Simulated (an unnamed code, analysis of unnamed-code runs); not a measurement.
# K2TiF6 (P-3m1): a line between two Ti sites for an added electron, part 2 of 2

Question: does an added electron stay on the Ti atom where it is started in K2TiF6 (P-3m1), and if so, how high is the barrier for a hop to another Ti site nearby? Model: a cell of 54 host atoms.

unnamed code; plane-wave PAW DFT, PBEsol+U; relaxation of all atoms of a supercell at fixed charge in a uniform background; PAW set soft_1.

So far. Step 2 (The cell without the carrier): The largest displacement from an ideal site is 0.023 Å. Step 3 (The electron on the first site): The largest changes of the moments are 0.71 μB on Ti35, 0.01 μB on F47 and 0.01 μB on F16. The largest part sits on the chosen site.

## Step 4: The electron on the second site

The same start is made on the second site, to get the end of the hop.

File B.relax/input.yaml:

```yaml
crystal:
  lattice:
    - [8.56746881, 4.94643042, 0.0]
    - [-8.56746881, 4.94643042, 0.0]
    - [0.0, 0.0, 9.27479502]
  atoms:
    - { symbol: K, position: [0.000547, 0.666186, 0.347557] }
    - { symbol: K, position: [0.332632, 0.332836, 0.34804] }
[... 8 atom lines left out ...]
    - { symbol: F, position: [0.491713, 0.666376, 0.387567] }
[... 2 atom lines left out ...]
    - { symbol: F, position: [0.333721, 0.824906, 0.387163] }
[... 1 atom line left out ...]
    - { symbol: F, position: [0.175381, 0.508979, 0.386836] }
[... 3 atom lines left out ...]
    - { symbol: F, position: [0.504947, 0.836608, 0.121895] }
[... 1 atom line left out ...]
    - { symbol: F, position: [0.163672, 0.667088, 0.121441] }
[... 3 atom lines left out ...]
    - { symbol: F, position: [0.334266, 0.495973, 0.121631] }
[... 27 atom lines left out ...]
    - { symbol: F, position: [0.666493, 0.175224, 0.612536] }
total_charge: -1
basis:
  ecutwfc: 420
  xc_grid: 2
hamiltonian:
  xc: pbesol
  hubbard:
    sites: [{ species: Ti, l: d, u_eff: 5.0 }]
    projectors: ortho-atomic
  pseudopotentials: { kind: paw, paw: { folder: soft_1 }, xc_functional: pbe }
kpoints:
  mp_grid: { grid: [1, 1, 1] }
magnetization:
  spin_polarized: true
  initial_magnetization: 1
  spin_locking: { lock_magnetization: hard }
scf:
  occupations: { method: fermi_dirac, width: 0.01 }
  max_iter: 120
  lower_state_search: "off"
output:
  forces: true
relax:
  f_tol: 0.015
  max_steps: 70
  escape_saddle: false
checkpoint:
  write: "../B.relax.run"
  compress: false
  write_wavefunctions: true
  write_every: 100000
```

Launch:

```bash
$ dft run input.yaml --threads 8 --pin off --max-ram 17899MiB --backend cpu --events-out ev --progress --plain --runs-dir out
```

Numbers of over 12 decimals in the logs are rounded to 6 here.

Log:

```text
[...]
Crystal: 54 atoms, lattice volume = 786.102 Å³
Basis set: ecut = 420 eV, 15427 PW (Γ), exchange–correlation on 144×144×128 points (8 copies of the dense FFT grid, shifted against one another)
Bands: 271, of which v1, the nominal top of the filled ones, is band 217 counted from 1 (216 counted from 0)
Symmetry: 1 space group operations
[...]
k-points: 1
[...]
Starting moments: Σ|m| = 1 μB on 1 of 54 sites
[...]
SCF iter   1: F=—  HF=-61931.898574 eV  |F-HF|=—  |Δ(HF+E_count)|=         —  Δρ=6.77e-2 (↑6.77e-2 ↓6.48e-2)  dr2=1.25e2  dr2_m=1.68e-1  M=1.000 μB ∫|m|=1.630 μB  β_m=0.30  ethr=3.10e-3  ⟨swp⟩=5.5  Hψ=1973  notcnv=0  defer=48
[...]
--- Relaxed structure (5 steps of the walk, 5 accepted, 0 SCFs on fresh bases) ---
  F+E_penalty+E_count = -61898.14178624 eV   max|allowed force component| = 1.052e-2 eV/Å
  atoms:
    - { symbol: K, position: [0.000956, 0.666093, 0.341407] }
    - { symbol: K, position: [0.333948, 0.333824, 0.341967] }
[...]
- { symbol: K, position: [0.331789, -0.015424, 0.142566] }
[...]
- { symbol: Ti, position: [0.333686, 0.666382, -0.000184] }
[...]
- { symbol: F, position: [0.492551, 0.666064, 0.389126] }
[...]
- { symbol: F, position: [0.334034, 0.824842, 0.387661] }
    [... 1 atom left out ...]
    - { symbol: F, position: [0.175427, 0.507907, 0.387498] }
    [... 3 atoms left out ...]
    - { symbol: F, position: [0.502080, 0.830612, 0.117540] }
    [... 1 atom left out ...]
    - { symbol: F, position: [0.162538, 0.666586, 0.116023] }
    [... 3 atoms left out ...]
    - { symbol: F, position: [0.337332, 0.501891, 0.117419] }
    [... 8 atoms left out ...]
    - { symbol: Ti, position: [0.333509, 0.666254, 0.499813] }
    [... 19 atoms left out ...]
[key lines of the parts left out:]
SCF converged after 9 iterations
Magnetization: 1.0000 μB (217.0000 up, 216.0000 down)
Free energy (F): -61898.141786 eV
Fermi energy:    6.031932 (↑ 6.035355, ↓ 4.615310) eV
```

Run time: 47 s. Hardware: 8 threads of Arm Neoverse V2, shared host; peak memory 1.6 GiB.

Distances from Ti8 without and with the electron:

```csv
atom,without (Å),with (Å)
F41,1.88,1.97
F20,1.88,1.97
F22,1.88,2.01
F38,1.88,2.01
F26,1.88,1.97
F43,1.88,1.98
```

The largest changes of the moments are 0.71 μB on Ti8, 0.01 μB on F22 and 0.01 μB on F38. The largest part sits on the chosen site.

## Step 5: Points on the line between the two structures

All atoms move on the straight line between the two relaxed structures, 4.45 amu^1/2 Å long in mass-weighted terms. Each point starts from the state of the point before, once from either end, so that both localised states can be followed; the midpoint is also started with the carrier shared.

File A.x0500/input.yaml:

```yaml
crystal:
  lattice:
    - [8.56746881, 4.94643042, 0.0]
    - [-8.56746881, 4.94643042, 0.0]
    - [0.0, 0.0, 9.27479502]
  atoms:
    - { symbol: K, position: [0.007234, 0.66524, 0.349187] }
    - { symbol: K, position: [0.332814, 0.339993, 0.34966] }
[... 8 atom lines left out ...]
    - { symbol: F, position: [0.497093, 0.667996, 0.385739] }
[... 2 atom lines left out ...]
    - { symbol: F, position: [0.335708, 0.829788, 0.38494] }
[... 1 atom line left out ...]
    - { symbol: F, position: [0.168884, 0.501531, 0.385444] }
[... 3 atom lines left out ...]
    - { symbol: F, position: [0.497428, 0.827841, 0.114175] }
[... 1 atom line left out ...]
    - { symbol: F, position: [0.169121, 0.666856, 0.113953] }
[... 3 atom lines left out ...]
    - { symbol: F, position: [0.335709, 0.505054, 0.114719] }
[... 27 atom lines left out ...]
    - { symbol: F, position: [0.667377, 0.176339, 0.61327] }
total_charge: -1
basis:
  ecutwfc: 420
  xc_grid: 2
hamiltonian:
  xc: pbesol
  hubbard:
    sites: [{ species: Ti, l: d, u_eff: 5.0 }]
    projectors: ortho-atomic
  pseudopotentials: { kind: paw, paw: { folder: soft_1 }, xc_functional: pbe }
kpoints:
  mp_grid: { grid: [1, 1, 1] }
magnetization:
  spin_polarized: true
  initial_magnetization: 1
  spin_locking: { lock_magnetization: hard }
scf:
  occupations: { method: fermi_dirac, width: 0.01 }
  max_iter: 120
  lower_state_search: "off"
output:
  forces: true
  eigenvalues: true
  eigenstates: { localisation: true }
  write_density: true
  write_potential: true
  volumetric_format: npy
checkpoint:
  read: "../A.x0375.run"
  write: "../A.x0500.run"
  compress: false
  write_wavefunctions: true
  write_every: 100000
```

Log:

```text
[...]
Warning: checkpoint.read: the run can stay near the saved state's solution: 54 site(s) moved relative to the saved geometry (max |Δs| = 1.979e-3 fractional); [...]
[...]
Crystal: 54 atoms, lattice volume = 786.102 Å³
Basis set: ecut = 420 eV, 15427 PW (Γ), exchange–correlation on 144×144×128 points (8 copies of the dense FFT grid, shifted against one another)
Bands: 271, of which v1, the nominal top of the filled ones, is band 217 counted from 1 (216 counted from 0)
Symmetry: 1 space group operations
[...]
k-points: 1
[...]
Starting moments: Σ|m| = 1 μB on 1 of 54 sites; this step starts from the density that it was given
[...]
SCF iter   1: F=—  HF=-61897.744975 eV  |F-HF|=—  |Δ(HF+E_count)|=         —  Δρ=2.59e-2 (↑2.59e-2 ↓1.23e-3)  dr2=1.07e1  dr2_m=1.22e0  M=1.000 μB ∫|m|=1.464 μB  β_m=0.30  ethr=2.47e-3  ⟨swp⟩=3.0  Hψ=2541  notcnv=0
[...]
spin=Collinear: Resta preconditioning applied to the charge; magnetization (m = ρ↑ − ρ↓) channel mixes plain (no charge-response kernel on spin).
SCF iter   2: F=—  HF=-61898.076371 eV  |F-HF|=—  |Δ(HF+E_count)|=   3.31e-1  Δρ=1.07e-2 (↑1.07e-2 ↓4.25e-3)  dr2=2.30e0  dr2_m=1.06e-1  M=1.000 μB ∫|m|=1.173 μB  β_m=0.26  ethr=2.47e-3  ⟨swp⟩=3.0  Hψ=1100  notcnv=0
[...]
SCF iter  75: F=—  HF=-61897.683288 eV  |F-HF|=—  |Δ(HF+E_count)|=   7.14e-4  Δρ=3.14e-3 (↑3.14e-3 ↓3.71e-5)  dr2=1.48e-1  dr2_m=1.78e-2  M=1.000 μB ∫|m|=1.253 μB  ethr=1.05e-9  ⟨swp⟩=10.5  Hψ=3330  notcnv=0
[...]
iteration 75: the SCF's residuals had fallen too slowly under its mixing. It goes on by minimising its free energy, and can end on another state than longer mixing would; [...]
SCF iter  76: F=—  HF=-61897.698376 eV  |F-HF|=—  |Δ(HF+E_count)|=   1.51e-2  Δρ=1.14e-2 (↑1.14e-2 ↓1.72e-4)  dr2=1.96e0  dr2_m=2.30e-1  M=1.000 μB ∫|m|=1.317 μB  ethr=1.05e-9  ⟨swp⟩=7.0  Hψ=3271  notcnv=0
[...]
SCF iter  87: F=-61897.683239 eV  HF=-61897.683239 eV  |F-HF|=1.05e-9  |Δ(HF+E_count)|=  7.28e-12  Δρ=4.24e-7 (↑4.24e-7 ↓1.57e-7)  dr2=1.99e-9  dr2_m=3.23e-10  M=1.000 μB ∫|m|=1.247 μB  ethr=1.00e-12  ⟨swp⟩=5.0  Hψ=2694  notcnv=0
SCF 1 converged in 87 iterations: F = -61897.683239 eV  dr2 = 1.99e-9
[...]
SCF converged after 87 iterations
Stability not told: the SCF's own minimisation came to no verdict on its close; the lowest value that the minimisation read is 2.1e-2 (residual 1.4e-2): no lower mode is shown, and none is ruled out
Magnetization: 1.0000 μB (217.0000 up, 216.0000 down)
Absolute magnetization: 1.2387 μB (∫|ρ↑−ρ↓|, with the PAW one-centre terms)
[...]
Per-site moments (μB) at R_I (Å): [(5.317084393534442e-5, 1.114480), (0.000116994, 1.119743), (2.6368585047009633e-5, 1.126044), [... 51 left out ...]
Free energy (F): -61897.683239 eV
[...]
Internal energy: -61897.675787 eV  (E = F + TS)
E sigma→0 (E₀):  -61897.679513 eV
Entropy (-TS):   -0.007452 eV (-0.138 meV/atom)
Fermi energy:    5.898443 (↑ 5.898443, ↓ 4.443124) eV
[...]
--- Forces (eV/Å), atoms counted from 1 ---
  atom   1  K      0.00697703     0.00636390    -0.00074905
  atom   2  K     -0.01264955     0.01076892    -0.00031731
  [... 2 atoms left out ...]
  atom   5  K      0.01533356    -0.00598060    -0.00074684
  [... 2 atoms left out ...]
  atom   8  Ti     0.00580551    -0.00667555    -0.00012032
  [... 2 atoms left out ...]
  atom  11  F     -0.00504566    -0.01582991     0.03611245
  [... 2 atoms left out ...]
  atom  14  F      0.05765530    -0.06780411     0.05963730
  [... 1 atom left out ...]
  atom  16  F     -0.01585535     0.10194029     0.05754979
  [... 3 atoms left out ...]
  atom  20  F     -0.01606838    -0.01267916    -0.04048142
  [... 1 atom left out ...]
  atom  22  F      0.10121715     0.03892278    -0.05841006
  [... 3 atoms left out ...]
  atom  26  F     -0.09055069     0.01455014    -0.06205721
  [... 8 atoms left out ...]
  atom  35  Ti    -0.00354115    -0.00101972     0.00028278
  [... 19 atoms left out ...]
  max |Σ_I F_I| component: 1.74e-6 eV/Å
--- Band table (eV) ---
[...]
Occupation matrices written to <dir>
```

Elapsed: 2 min, on 8 threads; peak memory 1.8 GiB; 15 min of CPU time.

The column dr2 measures how far the density is from self-consistency, as an energy; F and HF (Harris–Foulkes) agree once it is small.

States next to the filling edge at the first k-point, on the run's own zero (eigenstates.tsv). The participation number counts the atoms that a state is spread over, of 54; bands count from 0.

```csv
spin,band,energy (eV),occupation,participation,largest share on,share
down,210,1.876,1.00,11.4,F26,0.13
down,211,1.890,1.00,11.0,F20,0.12
down,212,1.929,1.00,10.9,F43,0.11
down,213,1.938,1.00,11.2,F16,0.13
down,214,1.947,1.00,9.8,F38,0.13
down,215,1.950,1.00,11.0,F47,0.13
down,216,6.929,0.00,5.9,Ti9,0.21
down,217,6.969,0.00,6.0,Ti9,0.21
down,218,6.970,0.00,6.0,Ti9,0.21
down,219,6.991,0.00,5.9,Ti9,0.21
down,220,6.996,0.00,6.1,Ti9,0.20
up,211,1.902,1.00,11.1,F20,0.12
up,212,1.942,1.00,11.5,F16,0.11
up,213,1.953,1.00,11.3,F16,0.12
up,214,1.960,1.00,10.3,F47,0.14
up,215,1.964,1.00,11.1,F22,0.12
up,216,5.879,0.88,3.4,Ti35,0.38
up,217,5.918,0.12,3.5,Ti8,0.37
up,218,6.928,0.00,5.9,Ti9,0.21
up,219,6.968,0.00,6.0,Ti9,0.21
up,220,6.969,0.00,6.0,Ti9,0.20
up,221,6.991,0.00,5.9,Ti9,0.21
```

The largest moments in the atoms' spheres: Ti35 0.39, Ti8 0.39, F53 -0.01, F14 -0.01, F38 -0.01, F22 -0.01 μB.

Spin density in the ac plane at fractional y = 0.667, through the centre, with atoms of K and Ti and F within 0.45 Å of it.

Ten even steps from '0' (-0.02 e/Å³) to '9' (0.45 e/Å³), each cell a mean:
```
0000000026510000000000000000
0000000000000000000000000000
0000000000000000000000000000
0000000000000000000000000000
0000000000000000000000000000
0000000000000000000000000000
0000000000000000000000000000
0000000000000000000000000000
0000000000000000000000000000
0000000000010000000000000000
0000000013431000000000000000
0000000259841000000000000000
0000001376410000000000000000
0000000121000000000000000000
0000000000000000000000000000
0000000000000000000000000000
0000000000000000000000000000
0000000000000000000000000000
0000000000000000000000000000
0000000000000000000000000000
0000000000000000000000000000
0000000000000000000000000000
0000000023000000000000000000
0000000159510000000000000000
```
Columns run along a (9.9 Å), rows up along c (9.3 Å). Atoms in or near the plane, at fractional coordinates: K at (0.01, 0.35), K at (0.66, 0.15), Ti at (0.33, 0.00), F at (0.50, 0.39), F at (0.17, 0.11), K at (0.01, 0.85), K at (0.66, 0.65), Ti at (0.33, 0.50), F at (0.50, 0.89), F at (0.17, 0.61).

Valence density in the ac plane at fractional y = 0.667, through the centre, with atoms of K and Ti and F within 0.45 Å of it. It is the smooth field of the valence electrons, not physical close to the nuclei.

Ten steps, logarithmic in the rise over the least value, from '_' (0 e/Å³) to '@' (12 e/Å³), each cell a mean:
```
::::..____....++%%@@%%**--====--..__________________..::
++++--..____..::++**++==++##%%**--..______________..--++
####++::____......::::--**@@@@##==..______________::++##
####++::______________::++##%%**--..______________--**##
##**==::______________..::====--..________________::++**
====::..__________________........::--::..________..::==
........::::..________________..--++****==::__________..
____..==****==::______________::==######**--..__________
____--**@@@@##--..........____::++######**--..__________
____--**@@@@##==--==--::..____..--++****++::____________
____::==****++==##%%##++::..____..--==--::..____________
______..::----++%%@@@@**--......__......________________
::::..____..::++%%@@%%**--====--..__________________..::
++++--..____..--++**++==++##%%**--..______________..--++
####++::____......::::--**@@@@##==..______________::++##
####++::____________..::++##%%**--..______________--++##
##**==::______________..::====--..________________::==**
++==::..__________________........::----..________..::==
........::::..________________..--++****==::__________..
____::==****==::______________..==**####**--..__________
____--**@@@@**--..........____::++######**--..__________
____--**@@@@##==--==--::..____..--++****++::____________
____::==****====**%%##==..______..--==--::..____________
______..::::::++%%@@@@**::......____....________________
```
Columns run along a (9.9 Å), rows up along c (9.3 Å). Atoms in or near the plane, at fractional coordinates: K at (0.01, 0.35), K at (0.66, 0.15), Ti at (0.33, 0.00), F at (0.50, 0.39), F at (0.17, 0.11), K at (0.01, 0.85), K at (0.66, 0.65), Ti at (0.33, 0.50), F at (0.50, 0.89), F at (0.17, 0.61).

Electrostatic potential energy in the ac plane at fractional y = 0.667, through the centre, with atoms of K and Ti and F within 0.45 Å of it. With pseudopotentials it is smooth inside the atoms' cores, unlike the true potential.

Values in eV, 13 rows by 16 columns, each cell a mean:
```
 -6   4   8   3 -21 -35 -20  -9  -9   9  10  10  10   9   7  -2
-37 -13   7   8   3  -1   3 -26 -33   4  10  10  10   9   1 -29
-29  -7   8  10  10   9  10   6   2   8   6   7   9   8   3 -21
  4   7   7   9  10  10  10  10   8  -3 -21 -13   4   8   8   5
 10   6 -27 -21   5   4   6   9   6 -16 -39 -30   1   9  10  10
 10   8 -18 -17 -15 -29 -15   5   7   0 -14  -7   6   9  10  10
  5   8   8   2 -28 -40 -28   1   6   9   8   8   9   9   8   6
-25  -5   7   6  -7 -19  -8 -25 -28   6  10  10  10   9   4 -15
-39 -15   6   9   8   7   8 -11 -16   7   9   9  10   8   1 -30
-11   2   9  10  10  10  10  10   9   5  -2   1   7   8   6  -5
  8   8  -7  -2   9   8   9  10   7 -11 -36 -27   1   8   9   8
 10   4 -33 -26  -2 -10  -2   7   7  -9 -32 -23   2   9  10  10
  9   9   1  -3 -26 -39 -27   2   8   6   2   3   8   9   9   9
```
Columns run along a (9.9 Å; values clipped at the 3rd and 97th percentile), rows up along c (9.3 Å). Atoms in or near the plane, at fractional coordinates: K at (0.01, 0.35), K at (0.66, 0.15), Ti at (0.33, 0.00), F at (0.50, 0.39), F at (0.17, 0.11), K at (0.01, 0.85), K at (0.66, 0.65), Ti at (0.33, 0.50), F at (0.50, 0.89), F at (0.17, 0.61).

Free energies from the first end:

```csv
started from,fraction,energy (eV),moment change on Ti35 (μB),on Ti8 (μB)
first site,0,0.000,0.71,0.00
first site,0.125,0.033,0.70,0.00
first site,0.25,0.132,0.70,0.00
first site,0.375,0.294,0.69,0.00
first site,0.5,0.459,0.39,0.39
first site,0.625,0.294,0.00,0.69
second site,0.875,0.033,0.00,0.70
second site,0.75,0.132,0.00,0.70
second site,0.625,0.294,0.00,0.69
second site,0.5,0.471,0.37,0.41
second site,0.375,0.294,0.69,0.00
shared,0.5,0.459,0.39,0.39
second site,1,0.000,0.00,0.71
```

## Step 6: Results

```json
{
  "distance of the two sites without the carrier": "4.64 Å"
}
```

In words: The highest point of the line lies 0.46 eV above the first end, but there the electron is shared along a chain of sites and their images, so this is no barrier of a single pair, which may be higher, and the image-charge term need not cancel. The second site lies about half a repeat away: the first meets it and its image at 4.64 and 4.64 Å, so the cell models a chain, and nothing is concluded on the coupling of a single pair. No run compares the localised electron with one spread in the band, so its binding is unknown. The program's search for lower electronic states was switched off in all runs, so that each state is followed; none is shown to be the lowest at its structure. No image-charge correction is applied; it nearly cancels along the line while the charge stays localised. Keep in mind: sampling at the zone centre alone can move energies of charged and open-shell states by tenths of an eV or more in cells of this size; gap and trapping depend on the U chosen (Ti d 5.0 eV).

[Logs are printed without paths, hosts, clocks, repeated set-up lines and the standing remarks that a program may print on its own settings, such as how far it seeks lower states.]

[Hosts, paths, dates, database ids (printed as entryN), source tags and the programs' standing remarks are cut or masked in the printed files.]
